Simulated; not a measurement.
**Lattice dynamics of RbNO3 (R32)**

Task: relax RbNO3 (R32), then find its harmonic phonons.

Program: an electronic-structure code. Level of theory: DFT PBEsol, scalar-relativistic, plane waves, norm-conserving pseudopotentials. Results are calculated unless marked as measured.

**1. Starting point**

The structure is trigonal, space group R32 (No. 155). Conventional cell: a = 6.160 Å, b = 6.160 Å, c = 9.259 Å, α = 90.00°, β = 90.00°, γ = 120.00°. Nearest to Rb lie 6 O at 2.97 Å. N has 3 O at 1.27 Å nearest. O has 1 N at 1.27 Å and 2 Rb at 2.97 Å nearest. Farther neighbours and most contacts between anions are not listed.

**2. Rough relaxation**

The start is far from rest, so a relaxation with loose tolerances brings it close first.

Contents of input.yaml:

```yaml
crystal:
  lattice:
    - [3.0800599546, 1.7782734439, 3.0863364188]
    - [-3.0800599546, 1.7782734439, 3.0863364188]
    - [0.0, -3.5565468878, 3.0863364188]
  atoms:
    - { symbol: Rb, position: [0.5, 0.5, 0.5] }
    - { symbol: "N", position: [0.0, 0.0, 0.0] }
    - { symbol: O, position: [0.0, 0.793427, 0.206573] }
    - { symbol: O, position: [0.206573, 0.0, 0.793427] }
    - { symbol: O, position: [0.793427, 0.206573, 0.0] }
kpoints:
  mp_grid: { grid: [6, 6, 6] }
hamiltonian:
  xc: pbesol
  pseudopotentials: { kind: nc }
scf:
  occupations: { method: gaussian, width: 0.1 }
output:
  forces: true
  stress: true
  eigenvalues: true
relax:
  adjacent_minimum: "off"
  f_tol: 0.05
  max_steps: 80
  cell: { stress_tol: 0.5 }
```

Run with:

```sh
$ dft run input.yaml --threads 4 --pin off --max-ram 7168MiB --backend cpu --events-out ev --progress --plain --runs-dir out
```

Numbers of over 12 decimals in the logs are rounded to 6 here.

Log:

```text
The last accepted step is kept in <dir> (removed where the run ends without a failure and the disk answers)
Engine: dft, aarch64-unknown-linux-gnu
Pseudopotentials: kind: nc
Pseudopotential: Rb, nc, valence charge 9, recommended cutoff 625.861884 eV (normal), Rb.nc.paw (PseudoDojo's, or run here from an input of PseudoDojo's: the run reads no file of this project's for it)
[...]
- [2.884990, 1.665650, 3.386392]
    - [-2.884990, 1.665650, 3.386392]
    - [1.3407909631203674e-17, -3.331300, 3.386392]
  atoms:
    - { symbol: Rb, position: [0.500000, 0.500000, 0.500000] }
    - { symbol: N, position: [2.5344492500076036e-19, -2.534449250007595e-19, 0] }
    - { symbol: O, position: [1.1102230246251565e-16, 0.782036, 0.217964] }
    - { symbol: O, position: [0.217964, 0.0, 0.782036] }
    - { symbol: O, position: [0.782036, 0.217964, -5.551115123125783e-17] }
[key lines of the parts left out:]
SCF converged after 5 iterations
Free energy (F): -2361.467403 eV
Fermi energy:    2.797209 eV
P = ⅓ Tr σ = 0.0950 GPa (0.950 kbar)
```

Run time: 88 s. Hardware: 4 threads of Arm Neoverse N1, shared host; peak memory 0.7 GiB; 5.7 min of CPU time.

Step by step:

| step | energy less that of the first step (eV) | largest force component (eV/Å) | pressure (GPa) | volume (Å³) |
| --- | --- | --- | --- | --- |
| 1 | 0.0000 | 0.8365 | -2.64 | 101.43 |
| 2 | -0.0536 | 0.3147 | -0.78 | 96.31 |
| 3 | -0.0681 | 0.1754 | 0.70 | 94.73 |
| 4 | -0.0741 | 0.1993 | 0.61 | 95.87 |
| 5 | -0.0787 | 0.0029 | -0.01 | 97.64 |
| 6* | -0.0837 | 0.0031 | 0.09 | 97.64 |

Relaxation steps marked * repeat the geometry before them on a plane-wave basis chosen anew for their cell, so energy and pressure can jump there.

Forces are held to the 6 operations that the run works with; a distortion that breaks them can't arise in this run.

| conventional cell, symmetrised | before | after | change |
| --- | --- | --- | --- |
| a (Å) | 6.160 | 5.770 | -6.3 % |
| b (Å) | 6.160 | 5.770 | -6.3 % |
| c (Å) | 9.259 | 10.159 | +9.7 % |
| volume (Å³/atom) | 20.29 | 19.53 | -3.7 % |

The atoms that moved most (Å, as changes of fractional coordinates times the final cell):

| atom | dx | dy | dz | length |
| --- | --- | --- | --- | --- |
| O3 | 0.033 | -0.057 | 0.000 | 0.066 |
| O5 | -0.066 | 0.000 | 0.000 | 0.066 |
| O4 | 0.033 | 0.057 | 0.000 | 0.066 |

Final coordinates:

```xyz
5
Lattice="2.8850 1.6656 3.3864 -2.8850 1.6656 3.3864 0.0000 -3.3313 3.3864" Properties=species:S:1:pos:R:3 pbc="T T T"
Rb    0.0000    0.0000    5.0796
N     0.0000    0.0000    0.0000
O    -2.2562    0.5765    3.3864
O     0.6288   -2.2421    3.3864
O     1.6273    1.6656    3.3864
```

Numbers from this step:

| Item | Value |
| --- | --- |
| pressure | 0.09499 GPa |
| gap on the k-mesh | 3.050 eV |
| volume per atom | 19.53 Å³ |
| direct gap on mesh | 3.248 eV |

In this step the volume went from 20.29 to 19.53 Å³/atom.

**3. Bringing the structure to rest**

Harmonic phonons are second derivatives at a point where the forces vanish, and they are wanted at zero stress, so atoms and cell are relaxed first.

input.yaml, the sections that differ from step 2:

```yaml
crystal:
  lattice:
    - [2.8849901484, 1.6656498388, 3.386391641]
    - [-2.8849901484, 1.6656498388, 3.386391641]
    - [0.0, -3.3312996776, 3.386391641]
  atoms:
    - { symbol: Rb, position: [0.5, 0.5, 0.5] }
    - { symbol: "N", position: [0.0, 0.0, 0.0] }
    - { symbol: O, position: [0.0, 0.7820362625, 0.2179637375] }
    - { symbol: O, position: [0.2179637375, 0.0, 0.7820362625] }
    - { symbol: O, position: [0.7820362625, 0.2179637375, 0.0] }
scf:
  occupations: { method: gaussian, width: 0.02 }
relax:
  adjacent_minimum: "off"
  f_tol: 0.005
  max_steps: 80
  cell: { stress_tol: 0.05 }
# kpoints, hamiltonian, output: as in step 2
```

Log:

```text
[...]
Crystal: 5 atoms, lattice volume = 97.637 Å³
Basis set: ecut = 1142.878222 eV, 8527 PW (Γ), exchange–correlation on 108×108×108 points (8 copies of the dense FFT grid, shifted against one another)
Bands: 21, of which v1, the nominal top of the filled ones, is band 16 counted from 1 (15 counted from 0)
Symmetry: 6 space group operations
[...]
cell:  # Å, volume = 98.5558 Å³
    - [2.868879, 1.656348, 3.456745]
    - [-2.868879, 1.656348, 3.456745]
    - [1.2152648502934442e-18, -3.312696, 3.456745]
  atoms:
    - { symbol: Rb, position: [0.5, 0.5, 0.500000] }
    - { symbol: N, position: [0, 0, 0] }
    - { symbol: O, position: [0.0, 0.780771, 0.219229] }
    - { symbol: O, position: [0.219229, 0.0, 0.780771] }
    - { symbol: O, position: [0.780771, 0.219229, 0.0] }
[key lines of the parts left out:]
SCF converged after 5 iterations
Free energy (F): -2361.468727 eV
Fermi energy:    2.734544 eV
P = ⅓ Tr σ = 0.0072 GPa (0.072 kbar)
```

Run time: 97 s. Hardware: 4 threads; peak memory 0.69 GiB; 6.3 min of CPU time.

Relaxation path:

| step | energy less that of the first step (eV) | largest force component (eV/Å) | pressure (GPa) | volume (Å³) |
| --- | --- | --- | --- | --- |
| 1 | 0.0000 | 0.0032 | 0.10 | 97.64 |
| 2 | -0.0004 | 0.0079 | 0.03 | 98.16 |
| 3 | -0.0009 | 0.0020 | -0.04 | 98.70 |
| 4 | -0.0006 | 0.1436 | 0.30 | 98.39 |
| 5 | -0.0010 | 0.0006 | -0.01 | 98.54 |
| 6 | -0.0010 | 0.0005 | 0.00 | 98.56 |
| 7* | -0.0013 | 0.0005 | 0.01 | 98.56 |

Relaxation steps marked * repeat the geometry before them on a plane-wave basis chosen anew for their cell, so energy and pressure can jump there. Relaxation step 4 was tried and not accepted.

Forces are held to the 6 operations that the run works with; a distortion that breaks them can't arise in this run.

| conventional cell, symmetrised | before | after | change |
| --- | --- | --- | --- |
| a (Å) | 5.770 | 5.738 | -0.6 % |
| b (Å) | 5.770 | 5.738 | -0.6 % |
| c (Å) | 10.159 | 10.370 | +2.1 % |
| volume (Å³/atom) | 19.53 | 19.71 | +0.9 % |

The relaxed structure:

```
Rb N O
1.0
     2.86888    1.65635    3.45674
    -2.86888    1.65635    3.45674
     0.00000   -3.31270    3.45674
Rb N O
1 1 3
Direct
  0.50000 0.50000 0.50000
  0.00000 0.00000 0.00000
  0.00000 0.78077 0.21923
  0.21923 0.00000 0.78077
  0.78077 0.21923 0.00000
```

Numbers from this step:

```
pressure           : 0.007245 GPa
gap on the k-mesh  : 3.052 eV
volume per atom    : 19.71 Å³
direct gap on mesh : 3.254 eV
```

In this step the volume went from 19.53 to 19.71 Å³/atom.

**4. Tight relaxation**

Phonons need a cell at rest on their own settings, so the relaxation is repeated with tight tolerances on forces and stress on the k mesh and occupations of the first response run.

input.yaml, the sections that differ from step 3:

```yaml
crystal:
  lattice:
    - [2.8688789898, 1.656348057, 3.4567448257]
    - [-2.8688789898, 1.656348057, 3.4567448257]
    - [0.0, -3.3126961141, 3.4567448257]
  atoms:
    - { symbol: Rb, position: [0.5, 0.5, 0.5] }
    - { symbol: "N", position: [0.0, 0.0, 0.0] }
    - { symbol: O, position: [0.0, 0.7807708573, 0.2192291427] }
    - { symbol: O, position: [0.2192291427, 0.0, 0.7807708573] }
    - { symbol: O, position: [0.7807708573, 0.2192291427, 0.0] }
scf:
  occupations: { method: fixed }
relax:
  adjacent_minimum: "off"
  f_tol: 0.001
  max_steps: 60
  cell: { stress_tol: 0.01 }
# kpoints, hamiltonian, output: as in step 3
```

Log:

```text
[...]
Crystal: 5 atoms, lattice volume = 98.556 Å³
Basis set: ecut = 1142.878222 eV, 8647 PW (Γ), exchange–correlation on 108×108×108 points (8 copies of the dense FFT grid, shifted against one another)
Bands: 21, of which v1, the nominal top of the filled ones, is band 16 counted from 1 (15 counted from 0)
Symmetry: 6 space group operations
[...]
cell:  # Å, volume = 98.6663 Å³
    - [2.866736, 1.655111, 3.465797]
    - [-2.866736, 1.655111, 3.465797]
    - [1.4783101171481438e-19, -3.310221, 3.465797]
  atoms:
    - { symbol: Rb, position: [0.500000, 0.500000, 0.5] }
    - { symbol: N, position: [0, 0, 0] }
    - { symbol: O, position: [-1.1102230246251565e-16, 0.780605, 0.219395] }
    - { symbol: O, position: [0.219395, 0.0, 0.780605] }
    - { symbol: O, position: [0.780605, 0.219395, 5.551115123125783e-17] }
[key lines of the parts left out:]
SCF converged after 6 iterations
Free energy (F): -2361.468748 eV
Fermi energy:    1.201104 eV
P = ⅓ Tr σ = -0.0008 GPa (-0.008 kbar)
```

Wall time 72 s (4 threads); peak memory 0.69 GiB; 4.7 min of CPU time.

Step by step:

| step | energy less that of the first step (eV) | largest force component (eV/Å) | pressure (GPa) | volume (Å³) |
| --- | --- | --- | --- | --- |
| 1 | 0.0000 | 0.0005 | 0.01 | 98.56 |
| 2 | 0.0000 | 0.0005 | 0.00 | 98.61 |
| 3 | 0.0000 | 0.0008 | 0.00 | 98.67 |
| 4 | 0.0000 | 0.0002 | 0.00 | 98.67 |
| 5* | 0.0000 | 0.0002 | 0.00 | 98.67 |

Relaxation steps marked * repeat the geometry before them on a plane-wave basis chosen anew for their cell, so energy and pressure can jump there.

Forces are held to the 6 operations that the run works with; a distortion that breaks them can't arise in this run.

| conventional cell, symmetrised | before | after | change |
| --- | --- | --- | --- |
| a (Å) | 5.738 | 5.733 | -0.1 % |
| b (Å) | 5.738 | 5.733 | -0.1 % |
| c (Å) | 10.370 | 10.397 | +0.3 % |
| volume (Å³/atom) | 19.71 | 19.73 | +0.1 % |

The relaxed structure:

```xyz
5
Lattice="2.8667 1.6551 3.4658 -2.8667 1.6551 3.4658 0.0000 -3.3102 3.4658" Properties=species:S:1:pos:R:3 pbc="T T T"
Rb    0.0000    0.0000    5.1987
N     0.0000    0.0000    0.0000
O    -2.2378    0.5657    3.4658
O     0.6289   -2.2209    3.4658
O     1.6088    1.6551    3.4658
```

This step gave:

```yaml
pressure: -8.44e-4 GPa
gap_on_the_k_mesh: 3.053 eV
volume_per_atom: 19.73 Å³
direct_gap_on_mesh: 3.255 eV
```

The largest force component left is 0.16 meV/Å and the pressure is -0.001 GPa, within the tolerances set. The cell now holds 19.73 Å³/atom.

(Continued in part 2 of 2.)

[Logs are printed without paths, hosts, clocks, repeated set-up lines and the standing remarks that a program may print on its own settings, such as how far it seeks lower states.]

[Hosts, paths, dates, database ids (printed as entryN), source tags and the programs' standing remarks are cut or masked in the printed files.]
